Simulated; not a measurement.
**V_O-H in LuVO4 (I4_1/amd), charge 0**

One charge state (0) of a complex in LuVO4 (I4_1/amd), run in a cell of 24 host atoms with 1 O taken out and 1 H put in.

Program: an electronic-structure code. Level of theory: plane-wave PAW DFT, r2SCAN; relaxation and single points of a defect supercell. Results are calculated unless marked as measured.

### 1. Set-up

The cell holds 24 atoms: 4 Lu, 4 V, 15 O and 1 H. Its edges and angles: a = 7.015 Å, b = 7.015 Å, c = 6.215 Å, α = 90.0°, β = 90.0°, γ = 90.0°. It derives from LuVO4 (space group I4_1/amd). Nearest the centre at fractional (0.813, 0.500, 0.575): H24 at 0.00 Å, V7 at 1.70 Å, Lu4 at 2.25 Å, Lu1 at 2.41 Å, O9 at 2.62 Å, O21 at 2.64 Å, O22 at 2.86 Å, O16 at 2.86 Å.

The host's dielectric constants go in as inputs: (4.18, 4.18, 5.02) for the electrons alone, (10.08, 10.08, 17.57) with the ions, computed on the host (DFPT, PBEsol, on the r2SCAN cell), and a cell off the functional's own equilibrium shifts the ionic part.

The cell's shortest repeat is 6.2 Å.

Spin is on, and the cell's moment is fixed at 1 μB.

### 2. Relaxing the atoms, r2SCAN

Each atom starts 0.05 Å or so off its site in a random direction: a symmetric start keeps its symmetry, and would miss off-centre moves and Jahn–Teller distortions. Forces are taken at one point at (¼, ¼, ¼). The electron count is odd, so at least one spin is unpaired; this run locks the moment at 1 μB.

Contents of q0_M1.relax/input.yaml:

```yaml
crystal:
  lattice:
    - [7.01514577, 0.0, 0.0]
    - [0.0, 7.01514577, 0.0]
    - [0.0, 0.0, 6.21476137]
  atoms:
    - { symbol: Lu, position: [0.0, 0.5, 0.25] }
    - { symbol: Lu, position: [0.5, 0.0, 0.75] }
    - { symbol: Lu, position: [0.0, 0.0, 0.0] }
    - { symbol: Lu, position: [0.5, 0.5, 0.5] }
    - { symbol: V, position: [0.0, 0.0, 0.5] }
    - { symbol: V, position: [0.5, 0.5, 0.0] }
    - { symbol: V, position: [0.0, 0.5, 0.75] }
    - { symbol: V, position: [0.5, 0.0, 0.25] }
    - { symbol: O, position: [0.1868775, 0.5, 0.57466726] }
    - { symbol: O, position: [0.6868775, 0.0, 0.07466726] }
    - { symbol: O, position: [0.0, 0.8131225, 0.32466726] }
    - { symbol: O, position: [0.5, 0.3131225, 0.82466726] }
    - { symbol: O, position: [0.0, 0.1868775, 0.32466726] }
    - { symbol: O, position: [0.5, 0.6868775, 0.82466726] }
    - { symbol: O, position: [0.3131225, 0.0, 0.07466726] }
    - { symbol: O, position: [0.8131225, 0.5, 0.57466726] }
    - { symbol: O, position: [0.0, 0.6868775, 0.92533274] }
    - { symbol: O, position: [0.5, 0.1868775, 0.42533274] }
    - { symbol: O, position: [0.3131225, 0.5, 0.17533274] }
    - { symbol: O, position: [0.8131225, 0.0, 0.67533274] }
    - { symbol: O, position: [0.1868775, 0.0, 0.67533274] }
    - { symbol: O, position: [0.6868775, 0.5, 0.17533274] }
    - { symbol: O, position: [0.0, 0.3131225, 0.92533274] }
    - { symbol: O, position: [0.5, 0.8131225, 0.42533274] }
  supercell: [1, 1, 1]
  defects:
    - { vacancy: 15 }
    - { interstitial: { symbol: H, position: [0.813279, 0.5, 0.573993] } }
basis:
  ecutwfc: 500
  xc_grid: 2
hamiltonian:
  xc: r2scan
  pseudopotentials: { kind: paw, paw: { folder: soft_1 } }
kpoints:
  mp_grid: { grid: [1, 1, 1], shift: [0.25, 0.25, 0.25] }
magnetization:
  spin_polarized: true
  initial_magnetization: 1
  spin_locking: { lock_magnetization: hard }
scf:
  occupations: { method: fixed }
  max_iter: 100
output:
  forces: true
  charged_corrections:
    epsilon: [4.18, 4.18, 5.02]
    static_epsilon: [10.08, 10.08, 17.57]
    defect_position: [0.813122, 0.5, 0.574667]
relax:
  f_tol: 0.02
  max_steps: 80
  random_displacement: { amplitude: 0.05, seed: 407 }
checkpoint:
  write: "../q0_M1.relax.run"
  compress: false
  write_wavefunctions: true
  write_every: 100000
```

Started as:

```bash
> dft run input.yaml --threads 8 --pin off --max-ram 15073MiB --backend cpu --events-out ev --progress --plain --runs-dir out
```

Numbers of over 12 decimals in the logs are rounded to 6 here.

The program printed:

```text
[... repeated set-up lines and file paths are left out, and long positions are rounded to six places ...]
Warning: This run holds its total moment fixed (magnetization.spin_locking.lock_magnetization: hard) and mixes its density by anderson or broyden (scf.mixing.algorithm, typed or taken by auto). [...]
Engine: dft, aarch64-unknown-linux-gnu
Pseudopotentials: kind: paw
Pseudopotential: Lu, paw, valence charge 25, recommended cutoff 500 eV (meta_gga), soft_1/Lu.paw
Pseudopotential: V, paw, valence charge 13, recommended cutoff 500 eV (meta_gga), soft_1/V.paw
Pseudopotential: O, paw, valence charge 6, recommended cutoff 500 eV (meta_gga), soft_1/O.paw
Pseudopotential: H, paw, valence charge 1, recommended cutoff 500 eV (meta_gga), soft_1/H.paw
Functional definition: r2SCAN
  parameter k0 = 0.174
  parameter k1 = 0.065
  parameter a1 = 4.9479
  exchange = r2scan_x(k0 = k0, k1 = k1, a1 = a1)
  correlation = r2scan_c
Crystal: 24 atoms, lattice volume = 305.843 Å³
Basis set: ecut = 500 eV, 7771 PW (Γ), exchange–correlation on 108×108×96 points (8 copies of the dense FFT grid, shifted against one another)
Bands: 147, of which v1, the nominal top of the filled ones, is band 122 counted from 1 (121 counted from 0)
Symmetry: 1 space group operations
k-points: 1
Non-local potential: Lu, projectors of the file, l = 0: 3, l = 1: 2, l = 2: 2, l = 3: 3
Non-local potential: V, projectors of the file, l = 0: 3, l = 1: 2, l = 2: 3, l = 3: 1
Non-local potential: O, projectors of the file, l = 0: 2, l = 1: 2, l = 2: 1
Non-local potential: H, projectors of the file, l = 0: 2, l = 1: 1
PAW form: soft (Blöchl's): semilocal exchange-correlation on the pseudo side does not see the compensation charge
PAW frozen core: Lu, regenerated for the run's functional (the file was generated under x = pbe(κ = 0.804, μ = 0.219515), c = pbe(β = 0.066725))
PAW frozen core: V, regenerated for the run's functional (the file was generated under x = pbe(κ = 0.804, μ = 0.219515), c = pbe(β = 0.066725))
PAW frozen core: O, regenerated for the run's functional (the file was generated under x = pbe(κ = 0.804, μ = 0.219515), c = pbe(β = 0.066725))
PAW one-centre angular grid: Lu, 974 points (default); XC on 160 Gauss nodes
PAW one-centre angular grid: V, 590 points (default); XC on 160 Gauss nodes
PAW one-centre angular grid: O, 302 points (default); XC on 160 Gauss nodes
PAW one-centre angular grid: H, 302 points (default); XC on 160 Gauss nodes
Initial density: superposition of atomic densities (chi_scale 0.1, normalization cell, long waves kept (reshape's long-wave potential 0.16 eV rms))
Starting moments: Σ|m| = 1 μB on 24 of 24 sites
Initial wavefunctions: pseudopotential atomic-orbital guess
Functional: x = r2scan, c = r2scan; τ floored in thin density (d = 2e-4 eV/Å³)
SCF iter   1: F=—  HF=-79233.642354 eV  |F-HF|=—  |Δ(HF+E_count)|=         —  Δρ=5.28e-2 (↑5.28e-2 ↓5.19e-2)  dr2=3.94e1  dr2_τ=6.11e-1  dr2_m=3.95e-1  M=1.000 μB ∫|m|=1.084 μB  β_m=1.20  ethr=3.10e-3  ⟨swp⟩=5.0  Hψ=916  notcnv=0  defer=46
preconditioner: auto → Resta (q_TF=auto, 2.626 Å⁻¹)  ε∞=6.3  [insulator: Δε(μ)=0.135 eV  Ē_g=12.344 eV  n_scr=84 (ndim 8)  ℏωp=28.4 eV  f_vac=0.003  ε∞_Penn≈6.3]
spin=Collinear: Resta preconditioning applied to the charge; magnetization (m = ρ↑ − ρ↓) channel mixes plain (no charge-response kernel on spin).
SCF iter   2: F=—  HF=-79226.805887 eV  |F-HF|=—  |Δ(HF+E_count)|=    6.84e0  Δρ=3.15e-2 (↑3.15e-2 ↓3.15e-2)  dr2=1.46e1  dr2_τ=1.25e-1  dr2_m=6.40e-3  M=1.000 μB ∫|m|=1.119 μB  β_m=1.20  ethr=3.10e-3  ⟨swp⟩=4.0  Hψ=593  notcnv=0  defer=47  κ⁻¹=1.0e0(r=1)
SCF iter   3: F=—  HF=-79224.418149 eV  |F-HF|=—  |Δ(HF+E_count)|=    2.39e0  Δρ=1.77e-2 (↑1.77e-2 ↓1.74e-2)  dr2=5.13e0  dr2_τ=3.22e-2  dr2_m=8.59e-3  M=1.000 μB ∫|m|=1.116 μB  β_m=1.20  ethr=3.10e-3  ⟨swp⟩=2.5  Hψ=549  notcnv=0  defer=41  κ⁻¹=1.3e-1(r=2)
SCF iter   4: F=—  HF=-79223.129604 eV  |F-HF|=—  |Δ(HF+E_count)|=    1.29e0  Δρ=8.49e-3 (↑8.49e-3 ↓7.27e-3)  dr2=7.88e-1  dr2_τ=7.00e-3  dr2_m=1.09e-2  M=1.000 μB ∫|m|=1.142 μB  β_m=1.20  ethr=2.11e-3  ⟨swp⟩=2.5  Hψ=571  notcnv=0  defer=44  κ⁻¹=1.6e-2(r=3)
SCF iter   5: F=—  HF=-79223.261705 eV  |F-HF|=—  |Δ(HF+E_count)|=   1.32e-1  Δρ=7.13e-3 (↑7.13e-3 ↓6.52e-3)  dr2=3.45e-1  dr2_τ=5.71e-3  dr2_m=2.85e-3  M=1.000 μB ∫|m|=1.154 μB  β_m=1.20  ethr=3.24e-4  ⟨swp⟩=2.5  Hψ=568  notcnv=0  defer=47  κ⁻¹=4.5e-3(r=4)
SCF iter   6: F=—  HF=-79223.394087 eV  |F-HF|=—  |Δ(HF+E_count)|=   1.32e-1  Δρ=4.51e-3 (↑4.51e-3 ↓4.17e-3)  dr2=1.33e-1  dr2_τ=1.68e-3  dr2_m=3.68e-4  M=1.000 μB ∫|m|=1.167 μB  β_m=1.20  ethr=1.42e-4  ⟨swp⟩=2.0  Hψ=500  notcnv=0  defer=47  κ⁻¹=1.5e-3(r=5)
SCF iter   7: F=—  HF=-79223.423495 eV  |F-HF|=—  |Δ(HF+E_count)|=   2.94e-2  Δρ=2.38e-3 (↑2.38e-3 ↓2.16e-3)  dr2=3.40e-2  dr2_τ=4.39e-4  dr2_m=5.23e-4  M=1.000 μB ∫|m|=1.177 μB  β_m=1.20  ethr=5.46e-5  ⟨swp⟩=2.0  Hψ=500  notcnv=0  defer=47  κ⁻¹=8.1e-4(r=6)
SCF iter   8: F=—  HF=-79223.432368 eV  |F-HF|=—  |Δ(HF+E_count)|=   8.87e-3  Δρ=1.47e-3 (↑1.47e-3 ↓1.19e-3)  dr2=1.07e-2  dr2_τ=1.68e-4  dr2_m=1.97e-4  M=1.000 μB ∫|m|=1.182 μB  β_m=1.20  ethr=1.40e-5  ⟨swp⟩=3.0  Hψ=627  notcnv=0  defer=47  κ⁻¹=2.3e-4(r=7)
SCF iter   9: F=—  HF=-79223.440107 eV  |F-HF|=—  |Δ(HF+E_count)|=   7.74e-3  Δρ=1.13e-3 (↑1.13e-3 ↓8.93e-4)  dr2=6.09e-3  dr2_τ=8.34e-5  dr2_m=9.26e-5  M=1.000 μB ∫|m|=1.188 μB  β_m=1.20  ethr=4.40e-6  ⟨swp⟩=2.0  Hψ=534  notcnv=0  defer=47  κ⁻¹=5.9e-5(r=8)
SCF iter  10: F=—  HF=-79223.446642 eV  |F-HF|=—  |Δ(HF+E_count)|=   6.53e-3  Δρ=7.48e-4 (↑7.48e-4 ↓5.71e-4)  dr2=2.59e-3  dr2_τ=2.53e-5  dr2_m=4.15e-5  M=1.000 μB ∫|m|=1.191 μB  β_m=1.20  ethr=2.51e-6  ⟨swp⟩=2.0  Hψ=533  notcnv=0  defer=47  κ⁻¹=4.0e-5(r=8)
SCF iter  11: F=—  HF=-79223.447337 eV  |F-HF|=—  |Δ(HF+E_count)|=   6.95e-4  Δρ=3.80e-4 (↑3.80e-4 ↓3.28e-4)  dr2=7.80e-4  dr2_τ=1.00e-5  dr2_m=8.24e-6  M=1.000 μB ∫|m|=1.193 μB  β_m=1.20  ethr=1.07e-6  ⟨swp⟩=2.0  Hψ=500  notcnv=0  defer=47  κ⁻¹=4.5e-5(r=8)
SCF iter  12: F=—  HF=-79223.447593 eV  |F-HF|=—  |Δ(HF+E_count)|=   2.55e-4  Δρ=1.55e-4 (↑1.55e-4 ↓1.48e-4)  dr2=1.56e-4  dr2_τ=4.88e-6  dr2_m=1.63e-6  M=1.000 μB ∫|m|=1.193 μB  β_m=1.20  ethr=3.21e-7  ⟨swp⟩=2.5  Hψ=501  notcnv=0  defer=47  κ⁻¹=7.5e-5(r=8)
SCF iter  13: F=—  HF=-79223.448057 eV  |F-HF|=—  |Δ(HF+E_count)|=   4.64e-4  Δρ=1.02e-4 (↑1.01e-4 ↓1.02e-4)  dr2=7.18e-5  dr2_τ=1.42e-6  dr2_m=7.36e-7  M=1.000 μB ∫|m|=1.193 μB  β_m=1.20  ethr=6.41e-8  ⟨swp⟩=2.0  Hψ=496  notcnv=0  defer=47  κ⁻¹=9.5e-5(r=8)
[...]
SCF iter   6: F=—  HF=-79224.312414 eV  |F-HF|=—  |Δ(HF+E_count)|=   9.53e-6  Δρ=3.06e-5 (↑3.06e-5 ↓2.13e-5)  dr2=3.53e-6  dr2_τ=3.60e-8  dr2_m=8.17e-8  M=1.000 μB ∫|m|=1.208 μB  β_m=1.20  ethr=4.40e-9  ⟨swp⟩=2.0  Hψ=493  notcnv=0  defer=38  κ⁻¹=3.7e-4(r=5)
SCF iter   7: F=—  HF=-79224.312417 eV  |F-HF|=—  |Δ(HF+E_count)|=   3.37e-6  Δρ=1.83e-5 (↑1.83e-5 ↓1.37e-5)  dr2=1.49e-6  dr2_τ=1.46e-8  dr2_m=2.44e-8  M=1.000 μB ∫|m|=1.208 μB  β_m=1.20  ethr=1.45e-9  ⟨swp⟩=2.5  Hψ=494  notcnv=0  defer=39  κ⁻¹=2.6e-5(r=6)
SCF iter   8: F=—  HF=-79224.312419 eV  |F-HF|=—  |Δ(HF+E_count)|=   1.21e-6  Δρ=8.50e-6 (↑8.50e-6 ↓7.80e-6)  dr2=4.48e-7  dr2_τ=4.05e-9  dr2_m=2.21e-9  M=1.000 μB ∫|m|=1.208 μB  β_m=1.20  ethr=6.14e-10  ⟨swp⟩=2.5  Hψ=612  notcnv=0  defer=39  κ⁻¹=1.6e-5(r=7)
SCF iter   9: F=—  HF=-79224.312419 eV  |F-HF|=—  |Δ(HF+E_count)|=   1.65e-8  Δρ=3.07e-6 (↑3.07e-6 ↓3.04e-6)  dr2=4.70e-8  dr2_τ=1.71e-9  dr2_m=3.87e-9  M=1.000 μB ∫|m|=1.208 μB  β_m=1.20  ethr=4.12e-11  ⟨swp⟩=4.0  Hψ=1342  notcnv=0  κ⁻¹=8.7e-6(r=8)
SCF iter  10: F=-79224.312419 eV  HF=-79224.312419 eV  |F-HF|=3.04e-8  |Δ(HF+E_count)|=   1.37e-7  Δρ=1.98e-6 (↑1.97e-6 ↓1.98e-6)  dr2=2.17e-8  dr2_τ=5.59e-10  dr2_m=2.66e-10  M=1.000 μB ∫|m|=1.208 μB  ethr=1.93e-11  ⟨swp⟩=4.5  Hψ=1020  notcnv=0
SCF 21 converged in 10 iterations: F = -79224.312419 eV  dr2 = 2.17e-8
relax step  21: F+E_penalty+E_count = -79224.31241872 eV  Δ(F+E_penalty+E_count) = -1.750e-4 eV  max|allowed force component| = 1.204e-2 eV/Å  Δτ_max = 0.0066 Å  (10 SCF iters, accepted)
NSCF: frozen V_eff on 1 k-points
the band table was solved once a step of the walk had ended and its energy, with any forces and stress, was formed, with the checks that follow a solve (1370 applications of the Hamiltonian). They found nothing against the state; [...]
iter 1 solved again at ethr=8.96e-12 eV; its pass at ethr=3.10e-3 eV (dr2=2.18e-8 eV) is discarded
SCF iter   1: F=—  HF=-79224.312419 eV  |F-HF|=—  |Δ(HF+E_count)|=         —  Δρ=1.98e-6 (↑1.97e-6 ↓1.98e-6)  dr2=2.18e-8  dr2_τ=5.59e-10  dr2_m=2.66e-10  M=1.000 μB ∫|m|=1.208 μB  β_m=1.20  ethr=8.96e-12  ⟨swp⟩=1.0  Hψ=824  notcnv=0
SCF iter   2: F=-79224.312419 eV  HF=-79224.312419 eV  |F-HF|=1.80e-8  |Δ(HF+E_count)|=   1.59e-8  Δρ=1.76e-6 (↑1.76e-6 ↓1.70e-6)  dr2=1.68e-8  dr2_τ=3.16e-10  dr2_m=8.20e-11  M=1.000 μB ∫|m|=1.208 μB  ethr=8.95e-12  ⟨swp⟩=4.0  Hψ=859  notcnv=0
SCF 22 converged in 2 iterations: F = -79224.312419 eV  dr2 = 1.68e-8
NSCF: frozen V_eff on 1 k-points
the band table was solved once a step of the walk had ended and its energy, with any forces and stress, was formed, with the checks that follow a solve (1051 applications of the Hamiltonian). They found nothing against the state; [...]
SCF converged after 2 iterations
Stability not checked: this state was not tested for a lower state beside it, because the mixer in use, unlike msr1, does not test its closes by its own steps (another_mixer; see scf.mixing.algorithm and scf.lower_state_search)
Magnetization: 1.0000 μB (122.0000 up, 121.0000 down)
Absolute magnetization: 1.2092 μB (∫|ρ↑−ρ↓|, with the PAW one-centre terms)
Spin contamination: 0.0086 ħ² per cell (⟨S²⟩ above its minimum at these occupations)
Per-site moments (μB) at R_I (Å): [(0.00848749, 0.922422), (4.0242459249897014e-5, 0.923408), (0.0018722, 0.913589), [... 21 left out ...]
Free energy (F): -79224.312419 eV
Harris-Foulkes:  -79224.312419 eV  (|F-HF|=1.80e-8)
Internal energy: -79224.312419 eV  (E = F + TS)
E sigma→0 (E₀):  -79224.312419 eV
Fermi energy:    10.145745 (↑ 10.145745, ↓ 7.274681) eV
--- Per-component energies (eV) ---
  E_band       = -1495.190938
  E_kinetic    = 5415.781163
  E_local      = -41013.801727  (includes V_loc(G=0)·N_el)
  E_nonlocal   = 3783.029965
  E_hartree    = 16922.414056
  E_xc         = -2346.888704
  E_vxc        = -3348.335922  (∫ρ·V_xc dr)
  E_paw        = -36708.479170  (= ΣΔE_a)
  E_vpaw       = -387.236132  (= ΣTr[D̂ρ^β])
  E_aug_tail   = 0.006634  (compensation charges beyond the density's cutoff)
  E_vtau       = 210.536987  (kinetic-family band-sum trace: ∫τ·v_τ [+ j·A + Jᵃ·Aᵃ] dr)
  E_ewald      = -25277.524818
  E_core_change = 1.150182  (= ΣΔE_core)
  E_smearing   = -0.000000  (= −TS)
  E_closure    = -0.000000  (closes the sum)
  Σ components = -79224.312419   (vs F -79224.312419, Δ=0.00e0)
--- Forces (eV/Å), atoms counted from 1 ---
  atom   1  Lu     0.00205796     0.00264648     0.00239769
  atom   2  Lu    -0.00106498    -0.00191732    -0.00172348
  atom   3  Lu     0.00332152    -0.00151882    -0.00206788
  atom   4  Lu    -0.00084400     0.00283000     0.00060911
  atom   5  V      0.00802229     0.00536575    -0.00144864
  atom   6  V     -0.00881373     0.00483208    -0.00672450
  atom   7  V      0.00331228    -0.01201702    -0.00113471
  atom   8  V     -0.00785007    -0.00659199    -0.00273516
  atom   9  O      0.00025598    -0.00088131     0.00080063
  atom  10  O      0.00108659     0.00032014    -0.00315964
  atom  11  O      0.00109609    -0.00182870    -0.00020188
  atom  12  O     -0.00183803     0.00121659     0.00147739
  atom  13  O      0.00180106     0.00111541    -0.00443395
  atom  14  O     -0.00150024    -0.00310106     0.00503472
  atom  15  O     -0.00088731     0.00026294    -0.00010360
  atom  16  O      0.00031425     0.00585119     0.00740563
  atom  17  O      0.00325256     0.00537697     0.00303916
  atom  18  O      0.00754646    -0.00531701    -0.00095426
  atom  19  O     -0.00358311    -0.00590955     0.00518774
  atom  20  O     -0.00065774     0.00107591     0.00137564
  atom  21  O      0.00331197     0.00180699     0.00545591
  atom  22  O     -0.00271257     0.00453088    -0.00550399
  atom  23  O     -0.00126088    -0.00015132    -0.00107835
  atom  24  H     -0.00065210     0.00134330    -0.00221830
  max |Σ_I F_I| component: 3.71e-3 eV/Å
--- Band table (eV) ---
  k-point 0 ↑: bands = ["-58.8608", "-58.7869", "-58.7110", "-58.0026", [... 139 left out ...] "15.5104", "15.7935", "15.8472", "15.9102"]
  k-point 0 ↓: bands = ["-58.8521", "-58.7866", "-58.7080", "-56.9487", [... 139 left out ...] "15.6088", "15.8109", "15.8675", "15.9454"]
--- Relaxed structure (21 steps of the walk, 20 accepted, 0 SCFs on fresh bases) ---
  F+E_penalty+E_count = -79224.31241872 eV   max|allowed force component| = 1.204e-2 eV/Å
  atoms:
    - { symbol: Lu, position: [0.010013, 0.500302, 0.246327] }
    - { symbol: Lu, position: [0.498721, 0.000494, 0.751199] }
    - { symbol: Lu, position: [-0.002309, 0.000210, 0.002814] }
    - { symbol: Lu, position: [0.482608, 0.500414, 0.501697] }
    - { symbol: V, position: [-0.002182, 0.000210, 0.501878] }
    - { symbol: V, position: [0.514701, 0.500412, 0.000784] }
    - { symbol: V, position: [-0.001327, 0.499930, 0.757114] }
    - { symbol: V, position: [0.497772, 0.000527, 0.251516] }
    - { symbol: O, position: [0.180405, 0.500713, 0.550423] }
    - { symbol: O, position: [0.684839, 0.001576, 0.077798] }
    - { symbol: O, position: [-0.004779, 0.813789, 0.325370] }
    - { symbol: O, position: [0.511789, 0.315254, 0.821534] }
    - { symbol: O, position: [-0.004333, 0.188314, 0.328592] }
    - { symbol: O, position: [0.513080, 0.686441, 0.823456] }
    - { symbol: O, position: [0.312276, 0.000562, 0.073677] }
    - { symbol: O, position: [-0.001586, 0.691987, 0.923876] }
    - { symbol: O, position: [0.497418, 0.187362, 0.427393] }
    - { symbol: O, position: [0.320224, 0.501020, 0.162197] }
    - { symbol: O, position: [0.810944, 0.000111, 0.676801] }
    - { symbol: O, position: [0.186359, -0.000802, 0.675185] }
    - { symbol: O, position: [0.691454, 0.499185, 0.191860] }
    - { symbol: O, position: [0.001947, 0.308354, 0.925407] }
    - { symbol: O, position: [0.498021, 0.812728, 0.425588] }
    - { symbol: H, position: [0.820488, 0.501896, 0.566726] }
```

It took 1.9 min on 8 threads of Arm Neoverse V1, shared host; peak memory 1.1 GiB.

The steps of the relaxation:

```
step  energy less that of the first step (eV)  largest force component (eV/Å)
   1                                   0.0000                          2.6894
   2                                  -0.5791                          1.2866
   3                                  -0.7694                          0.5011
   4                                  -0.7789                          0.5369
   5                                  -0.8273                          0.1573
   6                                  -0.8305                          0.1390
   7                                  -0.8322                          0.1818
   8                                  -0.8334                          0.1293
   9                                  -0.8347                          0.0659
  10                                  -0.8354                          0.0770
  11                                  -0.8369                          0.1166
  12                                  -0.8382                          0.1509
  13                                  -0.8396                          0.3133
  14                                  -0.8443                          0.2691
  15                                  -0.8520                          0.1501
  16                                  -0.8040                          1.1264
  17                                  -0.8571                          0.2069
  18                                  -0.8624                          0.1192
  19                                  -0.8634                          0.0600
  20                                  -0.8640                          0.0236
  21                                  -0.8642                          0.0120
```

Relaxation step 16 was tried and not accepted.

The atoms that moved most (Å, from the sites as typed, ahead of the random displacement, the mean shift of all atoms taken out):

```
atom      dx      dy      dz  length
  O9  -0.050   0.002  -0.148   0.156
 Lu4  -0.127   0.000   0.013   0.127
 O21   0.027  -0.009   0.105   0.109
  V6   0.098   0.000   0.007   0.099
 O18   0.045   0.004  -0.079   0.091
 O14   0.087  -0.006  -0.005   0.087
 O12   0.078   0.012  -0.017   0.081
 Lu1   0.065  -0.001  -0.020   0.069
```

The relaxed structure:

```xyz
24
Lattice="7.0151 0.0000 0.0000 0.0000 7.0151 0.0000 0.0000 0.0000 6.2148" Properties=species:S:1:pos:R:3 pbc="T T T"
Lu    0.0702    3.5097    1.5309
Lu    3.4986    0.0035    4.6685
Lu   -0.0162    0.0015    0.0175
Lu    3.3856    3.5105    3.1179
V    -0.0153    0.0015    3.1191
V     3.6107    3.5105    0.0049
V    -0.0093    3.5071    4.7053
V     3.4919    0.0037    1.5631
O     1.2656    3.5126    3.4207
O     4.8042    0.0111    0.4835
O    -0.0335    5.7088    2.0221
O     3.5903    2.2116    5.1056
O    -0.0304    1.3211    2.0421
O     3.5993    4.8155    5.1176
O     2.1907    0.0039    0.4579
O    -0.0111    4.8544    5.7417
O     3.4895    1.3144    2.6561
O     2.2464    3.5147    1.0080
O     5.6889    0.0008    4.2062
O     1.3073   -0.0056    4.1961
O     4.8506    3.5019    1.1924
O     0.0137    2.1631    5.7512
O     3.4937    5.7014    2.6449
H     5.7558    3.5209    3.5221
```

The largest force component ends at 0.0120 eV/Å, within the tolerance of 0.02 eV/Å. The energy fell by 0.86 eV, counted from the randomly displaced start.

Neighbours of the ideal centre at the end:

```
atom  distance (Å)
 H24         0.073
  V7         1.726
 Lu4         2.363
 Lu1         2.464
 O21         2.528
  O9         2.581
 O16         2.866
 O22         2.883
 O12         2.916
 O14         2.921
```

Neighbours of the added atoms: H24: V7 1.72, Lu1 2.39, Lu4 2.40 Å.

(Part 1 of 2 ends here.)

[Logs are printed without paths, hosts, clocks, repeated set-up lines and the standing remarks that a program may print on its own settings, such as how far it seeks lower states.]

[Hosts, paths, dates, database ids (printed as entryN), source tags and the programs' standing remarks are cut or masked in the printed files.]

[A defect's name tells the site on which it was built; relaxed atoms can leave that site.]

[For some hosts the program warned that the k-mesh of the response run may be too coarse for force constants and the static dielectric constant; such warnings are not shown here.]
